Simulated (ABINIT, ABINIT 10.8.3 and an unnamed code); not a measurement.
# Do two plane-wave codes agree on SF6 (Im-3m)?

At matched settings, how closely do two programs agree for SF6 (Im-3m)?

Method: LDA and many-body steps on it, plane waves, in ABINIT 10.8.3 and the unnamed code.

## (1) The starting structure

The structure is cubic, space group Im-3m (No. 229). The conventional cell has a = 5.747 Å, b = 5.747 Å, c = 5.747 Å, α = 90.00°, β = 90.00°, γ = 90.00°. S has 6 F at 1.58 Å nearest. Nearest to F lie 1 S at 1.58 Å. Farther neighbours and most contacts between anions are not listed.

Coordinates:

```cif
data_structure
_symmetry_space_group_name_H-M 'Im-3m'
_symmetry_Int_Tables_number 229
_cell_length_a 5.7470
_cell_length_b 5.7470
_cell_length_c 5.7470
_cell_angle_alpha 90.000
_cell_angle_beta 90.000
_cell_angle_gamma 90.000
_cell_volume 189.81
loop_
_atom_site_label
_atom_site_type_symbol
_atom_site_symmetry_multiplicity
_atom_site_Wyckoff_symbol
_atom_site_fract_x
_atom_site_fract_y
_atom_site_fract_z
_atom_site_occupancy
S1 S 2 a 0.00000 0.00000 0.00000 1
F1 F 12 e 0.00000 0.00000 0.72563 1
```

The cell and positions are those that the Materials Project relaxed with its own functionals (PBE, PBE+U or r2SCAN), kept fixed.

## (2) Empty states on the mesh, 2×2×2 mesh, 194 bands

This step: ABINIT 10.8.3; DFT, LDA, plane waves, norm-conserving pseudopotentials.

The sums over transitions need many empty states on a uniform mesh; this step solves for them.

File run.abi:

```
acell 3*1.0 Angstrom
rprim 
  -2.873504736200 2.873504736200 2.873504736200
  2.873504736200 -2.873504736200 2.873504736200
  2.873504736200 2.873504736200 -2.873504736200
ntypat 2
znucl 16 9
natom 7
typat 1 2 2 2 2 2 2
xred 
  0.000000000000 0.000000000000 0.000000000000
  0.725627210000 0.725627210000 0.000000000000
  0.274372790000 0.274372790000 0.000000000000
  0.000000000000 0.274372790000 0.274372790000
  0.000000000000 0.725627210000 0.725627210000
  0.725627210000 0.000000000000 0.725627210000
  0.274372790000 0.000000000000 0.274372790000
pp_dirpath "pseudos"
pseudos "S.upf, F.upf"
ecut 36
ngkpt 2 2 2
nshiftk 1
shiftk 0 0 0
kptopt 1
chksymbreak 0
iscf -2
irdden 1
istwfk *1
nband 194
nbdbuf 16
tolwfr 1e-09
nstep 60
prtvol 0
indata_prefix "in"
outdata_prefix "out"
tmpdata_prefix "tmp"
```

Command:

```bash
OMP_NUM_THREADS=1 mpirun -n 3 abinit run.abi > log
```

Numbers of over 12 decimals in the logs are rounded to 6 here.

Output:

```text
.Version 10.8.3 of ABINIT. v10.8.2 released Aug 2026.

 Symmetries : space group Im -3 m (#229); Bravais cI (body-center cubic)
[... echo of the input left out ...]
== DATASET  1 ==================================================================
-   mpi_nproc: 3, omp_nthreads: 1 (-1 if OMP is not activated)

--- !DatasetInfo
iteration_state: {dtset: 1, }
dimensions: {natom: 7, nkpt: 3, mband: 194, nsppol: 1, nspinor: 1, nspden: 1, mpw: 6620, }
cutoff_energies: {ecut:  36.0, pawecutdg:  -1.0, }
[...]
2.82056    2.82056    2.82056    2.82556    2.86753    2.89528    2.89528    2.90502
   2.90502    2.90502    2.94872    2.94873    2.96599    2.96653    2.96654    2.96662
   2.97483    2.97491
 prteigrs : prtvol=0 or 1, do not print more k-points.

== END DATASET(S) ==============================================================
================================================================================

 -outvars: echo values of variables after computation  --------
            nband         194
             nkpt           3
          spgroup         229
 [... the other variables as echoed above ...]

 Calculation completed.
```

Wall time 94 s (3 MPI ranks of Intel Xeon Platinum 8259CL at 2.50GHz (Skylake/Cascade Lake), shared host); peak memory 0.36 GiB.

Numbers from this step:

| Item | Value |
| --- | --- |
| gap | 6.132 eV |
| k of the valence top | 0, 0, 0 |
| k of the conduction bottom | 0, 0, 0 |
| least direct gap | 6.132 eV |
| k points computed | 3 |
| lowest point of the top converged band, above the valence top | 80.1982 eV |

On this mesh the gap is 6.132 eV.

The density comes from a self-consistent run that is not shown.

## (3) Screening, 2×2×2 mesh, 86 bands, screening to 114.3 eV

The RPA dielectric matrix is built and inverted for each q.

This step: RPA screening on LDA, plane waves, norm-conserving pseudopotentials.

run.abi, as its differences from that of step 2:

```diff
@@ -25,10 +25,11 @@
 chksymbreak 0
-iscf -2
-irdden 1
 istwfk *1
-nband 194
-nbdbuf 16
-tolwfr 1e-09
-nstep 60
-prtvol 0
+occopt 1
+irdwfk 1
+optdriver 3
+nband 86
+ecuteps 4.2
+inclvkb 2
+awtr 1
+symchi 1
 indata_prefix "in"
@@ -36 +37,2 @@
 tmpdata_prefix "tmp"
+fftgw 31
```

Command:

```bash
OMP_NUM_THREADS=1 mpirun -n 4 abinit run.abi > log
```

Output:

```text
.Version 10.8.3 of ABINIT. v10.8.2 released Aug 2026.

 Symmetries : space group Im -3 m (#229); Bravais cI (body-center cubic)
[... echo of the input left out ...]
== DATASET  1 ==================================================================
-   mpi_nproc: 4, omp_nthreads: 1 (-1 if OMP is not activated)

--- !DatasetInfo
iteration_state: {dtset: 1, }
dimensions: {natom: 7, nkpt: 3, mband: 86, nsppol: 1, nspinor: 1, nspden: 1, mpw: 6620, }
cutoff_energies: {ecut:  36.0, pawecutdg:  -1.0, }
electrons: {nelect:   4.80000000E+01, charge:   0.00000000E+00, occopt:   1.00000000E+00, tsmear:   1.00000000E-02, }

 SCREENING: Calculation of the susceptibility and dielectric matrices

 Based on a program developped by R.W. Godby, V. Olevano, G. Onida, and L. Reining.
 Incorporated in ABINIT by V. Olevano, G.-M. Rignanese, and M. Torrent.
.Using double precision arithmetic ; gwpc =  8

[... cell and pseudopotentials left out ...]
--------------------------------------------------------------------------------

 ==== K-mesh for the wavefunctions ====
 Number of points in the irreducible wedge :     3
[... list of points left out ...]
 Together with 48 symmetry operations and time-reversal symmetry
 yields     8 points in the full Brillouin Zone.

 ==== Q-mesh for the screening function ====
 Number of points in the irreducible wedge :     3
[... list of points left out ...]
 Together with 48 symmetry operations and time-reversal symmetry
 yields     8 points in the full Brillouin Zone.

 setmesh: FFT mesh size selected  =    45x   45x   45
          total number of points  =        91125

 vcoul_init : cutoff-mode = AUXILIARY_FUNCTION
 q-points for optical limit:   1
     1)      0.000010    0.000020    0.000030

- screening: taking advantage of time-reversal symmetry
- Maximum band index for partially occupied states nbvw = 24
- Remaining bands to be divided among processors   nbcw = 62
- Number of bands treated by each node ~15

 Number of electrons calculated from density =   48.0000; Expected =   48.0000
 average of density, n =  0.074946
 r_s =    1.4714
 omega_plasma =   26.4077 [eV]

 calculating chi0 at frequencies [eV] :
  1    0.000000E+00    0.000000E+00
  2    0.000000E+00    2.640767E+01

--------------------------------------------------------------------------------
  q-point number  1        q = ( 0.000000, 0.000000, 0.000000) [r.l.u.]
--------------------------------------------------------------------------------
[... chi0 elements left out ...]
 For q-point:  0.000010 0.000020 0.000030
  dielectric constant =   1.7506
  dielectric constant without local fields =   1.9778

  Average fulfillment of the sum rule on Im[epsilon] for q-point    1 :     33.85  [%]
[... wings left out ...]
  q-point number  2        q = ( 0.500000, 0.000000, 0.000000) [r.l.u.]
--------------------------------------------------------------------------------
[... chi0 elements left out ...]
  Average fulfillment of the sum rule on Im[epsilon] for q-point    2 :     40.27  [%]

 [... 1 further q-points ...]
```

Run time: 31 s. Hardware: 4 MPI ranks; peak memory 1.3 GiB; 2.1 min of CPU time.

This step gave:

| Item | Value |
| --- | --- |
| ε∞ with local fields, on this mesh, along the program's q direction | 1.751 |
| the same without local fields | 1.978 |
| plasma frequency | 26.41 eV |
| plane waves in the screening matrix | 249 |

Local fields lower ε∞ by 11 %. On a Γ-centred mesh this coarse the value itself is usually too large, while a short band sum pulls it down.

## (4) ABINIT, norm-conserving, Godby-Needs plasmon pole

The self-energy is evaluated for the states that the input lists, and the levels follow from it, in one-shot runs by the linearised quasiparticle equation.

This step: G0W0 on LDA, plane waves, norm-conserving pseudopotentials.

run.abi, as its differences from that of step 3:

```diff
@@ -28,8 +28,15 @@
 irdwfk 1
-optdriver 3
+optdriver 4
 nband 86
+gwcalctyp 0
+ecutsigx 36
+symsigma 1
+nkptgw 1
+kptgw 
+  0.0000000000 0.0000000000 0.0000000000
+bdgw 
+  22 26
 ecuteps 4.2
-inclvkb 2
-awtr 1
-symchi 1
+irdscr 1
+ppmodel 1
 indata_prefix "in"
```

Output:

```text
.Version 10.8.3 of ABINIT. v10.8.2 released Aug 2026.

 Symmetries : space group Im -3 m (#229); Bravais cI (body-center cubic)
[... echo of the input left out ...]
== DATASET  1 ==================================================================
-   mpi_nproc: 4, omp_nthreads: 1 (-1 if OMP is not activated)

--- !DatasetInfo
iteration_state: {dtset: 1, }
dimensions: {natom: 7, nkpt: 3, mband: 86, nsppol: 1, nspinor: 1, nspden: 1, mpw: 6620, }
cutoff_energies: {ecut:  36.0, pawecutdg:  -1.0, }
electrons: {nelect:   4.80000000E+01, charge:   0.00000000E+00, occopt:   1.00000000E+00, tsmear:   1.00000000E-02, }

 SIGMA: Calculation of the GW corrections

 Based on a program developped by R.W. Godby, V. Olevano, G. Onida, and L. Reining.
 Incorporated in ABINIT by V. Olevano, G.-M. Rignanese, and M. Torrent.
.Using double precision arithmetic ; gwpc =  8

[... cell and pseudopotentials left out ...]
--------------------------------------------------------------------------------

 ==== K-mesh for the wavefunctions ====
 Number of points in the irreducible wedge :     3
[... list of points left out ...]
 Together with 48 symmetry operations and time-reversal symmetry
 yields     8 points in the full Brillouin Zone.

 ==== Q-mesh for screening function ====
 Number of points in the irreducible wedge :     3
[... list of points left out ...]
 Together with 48 symmetry operations and time-reversal symmetry
 yields     8 points in the full Brillouin Zone.

 vcoul_init : cutoff-mode = AUXILIARY_FUNCTION
 q-points for optical limit:   1
     1)      0.000010    0.000020    0.000030
 setmesh: FFT mesh size selected  =    45x   45x   45
          total number of points  =        91125

 Number of electrons calculated from density =   48.0000; Expected =   48.0000
 average of density, n =  0.074946
 r_s =    1.4714
 omega_plasma =   26.4077 [eV]

 === KS Band Gaps ===
  >>>> For spin  1
   Minimum direct gap =   6.1318 [eV], located at k-point      :   0.0000  0.0000  0.0000
   Fundamental gap    =   6.1318 [eV], Top of valence bands at :   0.0000  0.0000  0.0000
                                       Bottom of conduction at :   0.0000  0.0000  0.0000
 SIGMA fundamental parameters:
 PLASMON POLE MODEL  1
 number of plane-waves for SigmaX                 6603
 number of plane-waves for SigmaC and W            249
 number of plane-waves for wavefunctions          6603
 number of bands                                    86
 number of independent spin polarizations            1
 number of spinorial components                      1
 number of k-points in IBZ                           3
 number of q-points in IBZ                           3
 number of symmetry operations                      48
 number of k-points in BZ                            8
 number of q-points in BZ                            8
 number of frequencies for dSigma/dE                 9
 frequency step for dSigma/dE [eV]                0.25
 number of omega for Sigma on real axis              0
 max omega for Sigma on real axis  [eV]           0.00
 zcut for avoiding poles [eV]                     0.10

 EPSILON^-1 parameters (SCR file):
 dimension of the eps^-1 matrix on file            249
 dimension of the eps^-1 matrix used               249
 number of plane-waves for wavefunctions          6603
 number of bands                                    86
 number of q-points in IBZ                           3
 number of frequencies                               2
 number of real frequencies                          1
 number of imag frequencies                          1

 matrix elements of self-energy operator (all in [eV])

 Perturbative Calculation

--- !SelfEnergy_ee
iteration_state: {dtset: 1, }
kpoint     : [   0.000,    0.000,    0.000, ]
spin       : 1
KS_gap     :    6.132
QP_gap     :   11.998
Delta_QP_KS:    5.866
data: !SigmaeeData |
     Band     E0 <VxcDFT>   SigX SigC(E0)      Z dSigC/dE  Sig(E)    E-E0       E
       22  -3.665 -23.540 -31.261   4.923   0.839  -0.192 -25.887  -2.347  -6.012
       23  -3.665 -23.540 -31.261   4.923   0.839  -0.192 -25.887  -2.347  -6.012
       24  -3.665 -23.540 -31.261   4.923   0.839  -0.192 -25.887  -2.347  -6.012
       25   2.467 -18.486 -12.553  -1.920   0.877  -0.140 -14.966   3.520   5.986
       26   6.635 -10.216  -5.170  -2.141   0.909  -0.100  -7.576   2.640   9.275

== END DATASET(S) ==============================================================
================================================================================

 -outvars: echo values of variables after computation  --------
           etotal      0.0000000000E+00
            nband          86
             nkpt           3
          spgroup         229
 [... the other variables as echoed above ...]

 Calculation completed.
```

Wall time 7.3 s (4 MPI ranks); peak memory 0.89 GiB; 28 s of CPU time.

Numbers from this step:

* G0W0 gap on the points computed: 12.00 eV
* starting gap on the mesh: 6.132 eV
* k of the valence top: 0, 0, 0
* k of the conduction bottom: 0, 0, 0
* Z at the valence top: 0.839
* Z at the conduction bottom: 0.877
* least direct G0W0 gap on the computed points: 12.00 eV

The gap on the mesh goes from 6.13 eV to 12.00 eV, a correction of +5.87 eV.

## (5) Screening, 2×2×2 mesh, 86 bands, screening to 114.3 eV

This step: RPA screening on LDA, plane waves, norm-conserving pseudopotentials.

run.abi, as its differences from that of step 4:

```diff
@@ -28,15 +28,14 @@
 irdwfk 1
-optdriver 4
+optdriver 3
 nband 86
-gwcalctyp 0
-ecutsigx 36
-symsigma 1
-nkptgw 1
-kptgw 
-  0.0000000000 0.0000000000 0.0000000000
-bdgw 
-  22 26
 ecuteps 4.2
-irdscr 1
-ppmodel 1
+inclvkb 2
+awtr 1
+symchi 1
+gwcalctyp 2
+nfreqre 16
+freqremax 40 eV
+nfreqim 8
+spmeth 1
+nomegasf 120
 indata_prefix "in"
```

Output:

```text
.Version 10.8.3 of ABINIT. v10.8.2 released Aug 2026.

 Symmetries : space group Im -3 m (#229); Bravais cI (body-center cubic)
[... echo of the input left out ...]
== DATASET  1 ==================================================================
-   mpi_nproc: 4, omp_nthreads: 1 (-1 if OMP is not activated)

--- !DatasetInfo
iteration_state: {dtset: 1, }
dimensions: {natom: 7, nkpt: 3, mband: 86, nsppol: 1, nspinor: 1, nspden: 1, mpw: 6620, }
cutoff_energies: {ecut:  36.0, pawecutdg:  -1.0, }
electrons: {nelect:   4.80000000E+01, charge:   0.00000000E+00, occopt:   1.00000000E+00, tsmear:   1.00000000E-02, }

 SCREENING: Calculation of the susceptibility and dielectric matrices

 Based on a program developped by R.W. Godby, V. Olevano, G. Onida, and L. Reining.
 Incorporated in ABINIT by V. Olevano, G.-M. Rignanese, and M. Torrent.
.Using double precision arithmetic ; gwpc =  8

[... cell and pseudopotentials left out ...]
--------------------------------------------------------------------------------

 ==== K-mesh for the wavefunctions ====
 Number of points in the irreducible wedge :     3
[... list of points left out ...]
 Together with 48 symmetry operations and time-reversal symmetry
 yields     8 points in the full Brillouin Zone.

 ==== Q-mesh for the screening function ====
 Number of points in the irreducible wedge :     3
[... list of points left out ...]
 Together with 48 symmetry operations and time-reversal symmetry
 yields     8 points in the full Brillouin Zone.

 setmesh: FFT mesh size selected  =    45x   45x   45
          total number of points  =        91125

 vcoul_init : cutoff-mode = AUXILIARY_FUNCTION
 q-points for optical limit:   1
     1)      0.000010    0.000020    0.000030

- screening: taking advantage of time-reversal symmetry
- Maximum band index for partially occupied states nbvw = 24
- Remaining bands to be divided among processors   nbcw = 62
- Number of bands treated by each node ~15

 Number of electrons calculated from density =   48.0000; Expected =   48.0000
 average of density, n =  0.074946
 r_s =    1.4714
 omega_plasma =   26.4077 [eV]

 calculating chi0 at frequencies [eV] :
  1    0.000000E+00    0.000000E+00
  2    2.666667E+00    0.000000E+00
  3    5.333333E+00    0.000000E+00
[...]
23    0.000000E+00    6.725573E+01
 24    0.000000E+00    9.469680E+01

--------------------------------------------------------------------------------
  q-point number  1        q = ( 0.000000, 0.000000, 0.000000) [r.l.u.]
--------------------------------------------------------------------------------
[... chi0 elements left out ...]
  [... further frequencies ...]

 No. of calculated frequencies >  15, stop printing
 For q-point:  0.000010 0.000020 0.000030
  dielectric constant =   1.7508
  dielectric constant without local fields =   1.9782

  Average fulfillment of the sum rule on Im[epsilon] for q-point    1 :     33.85  [%]
[... wings left out ...]
  q-point number  2        q = ( 0.500000, 0.000000, 0.000000) [r.l.u.]
--------------------------------------------------------------------------------
[... chi0 elements left out ...]
  [... further frequencies ...]

 No. of calculated frequencies >  15, stop printing
  Average fulfillment of the sum rule on Im[epsilon] for q-point    2 :     40.27  [%]

 [... 1 further q-points ...]
```

Elapsed: 34 s, on 4 MPI ranks; peak memory 1.6 GiB; 2.2 min of CPU time.

Numbers from this step:

| Item | Value |
| --- | --- |
| ε∞ with local fields, on this mesh, along the program's q direction | 1.751 |
| the same without local fields | 1.978 |
| plasma frequency | 26.41 eV |
| plane waves in the screening matrix | 249 |

[end of part 1 of 2]

[Paths, hosts, dates, memory and timing lines, banners, echoed tables and standing remarks are left out of the program output.]

[Logs are printed without paths, hosts, clocks, repeated set-up lines and the standing remarks that a program may print on its own settings, such as how far it seeks lower states.]

[Runs of the session that timed out or met a known fault of the program may be left out.]

[Hosts, paths, dates, database ids (printed as entryN), source tags and the programs' standing remarks are cut or masked in the printed files.]

[G0W0 gaps are taken among the corrected bands and points alone; a level outside them can change the order at an edge.]

[Where the unnamed code stands beside ABINIT at settings called matched, ABINIT's density can come from a denser mesh and the files from another edition; pairs whose starting gaps differed by over 0.03 eV were left out, so agreement reads better than it is.]
